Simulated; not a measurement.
## GaAs (F-43m): heat capacity C_V against temperature, fitted and tested on a withheld row

System: GaAs (F-43m), 1 Ga and 1 As in the cell. Cell as run: a = 4.063, b = 4.063, c = 4.063 Å, angles 60.0, 60.0, 60.0°, 2 atoms. From the study “Lattice dynamics of GaAs (F-43m)”.

Method: DFT PBE, scalar-relativistic, plane waves, PAW. Settings shared by all rows: cutoff 420 eV, 12×12×12 k-mesh, 4×4×4 q-mesh, Gaussian occupations, smearing width 0.02 eV. The program's warnings: phonon interpolation lacks quadrupole term. Without the field, the optical modes at Γ form one degenerate level at 252 cm⁻¹. These are harmonic frequencies at zero temperature: anharmonic shifts, linewidths and thermal expansion are left out.

Harmonic thermodynamic functions per atom, from the density of states. Interpolated from a 4×4×4 q mesh.

Results; the value marked ? is withheld:

```csv
temperature (K),heat capacity C_V (J/mol-atom/K)
0,0.00
50,7.29
100,15.38
200,21.67
300,?
400,24.04
500,24.36
600,24.54
700,24.64
800,24.71
900,24.76
1000,24.79
```

**Question.** What heat capacity C_V should the row at temperature = 300 K hold? Fit a suitable law to the other rows.

**Law.** At high temperature the harmonic heat capacity approaches 3R as C_V = 3R (1 − Θ²/20T² + b/T⁴), a parabola in 1/T², with Θ the second-moment Debye temperature. Only rows above 0.85 × 3R are used. In symbols, C_V = c0 + c1 w + c2 w², w = 10⁴/T², with heat capacity C_V in J/mol-atom/K.

**Fit.** Least squares on 8 rows gives c0 = 24.9404, c1 = -14.8004 and c2 = 6.8742.

```csv
temperature (K),w,computed,fit,computed − fit
200,0.25,21.67,21.670,0.000
400,0.0625,24.04,24.042,-0.002
500,0.04,24.36,24.359,0.001
600,0.027778,24.54,24.535,0.005
700,0.020408,24.64,24.641,-0.001
800,0.015625,24.71,24.711,-0.001
900,0.012346,24.76,24.759,0.001
1000,0.01,24.79,24.793,-0.003
```

The intercept, 24.94, stands against 3R = 24.94 J/(mol K). From the linear term, Θ = √(−20 × 10⁴ c1 / c0) = 345 K.

**Prediction.** At temperature = 300 K, w = 0.11111, so the law predicts 23.381 J/mol-atom/K. The computed value is 23.38 J/mol-atom/K, within one unit of its last digit of the prediction. The row lies between fitted rows, so this is an interpolation. The miss is of the size of the rounding of the printed values.

The run (DFPT phonons, PBE, GaAs, 2 atoms, k-mesh 12×12×12, cutoff 420 eV, q-mesh 4×4×4) took 2.3 min on 4 threads of AMD EPYC 9R45 (Zen 5), shared host.

[Logs are printed without paths, hosts, clocks, repeated set-up lines and the standing remarks that a program may print on its own settings, such as how far it seeks lower states.]

[Hosts, paths, dates, database ids (printed as entryN), source tags and the programs' standing remarks are cut or masked in the printed files.]
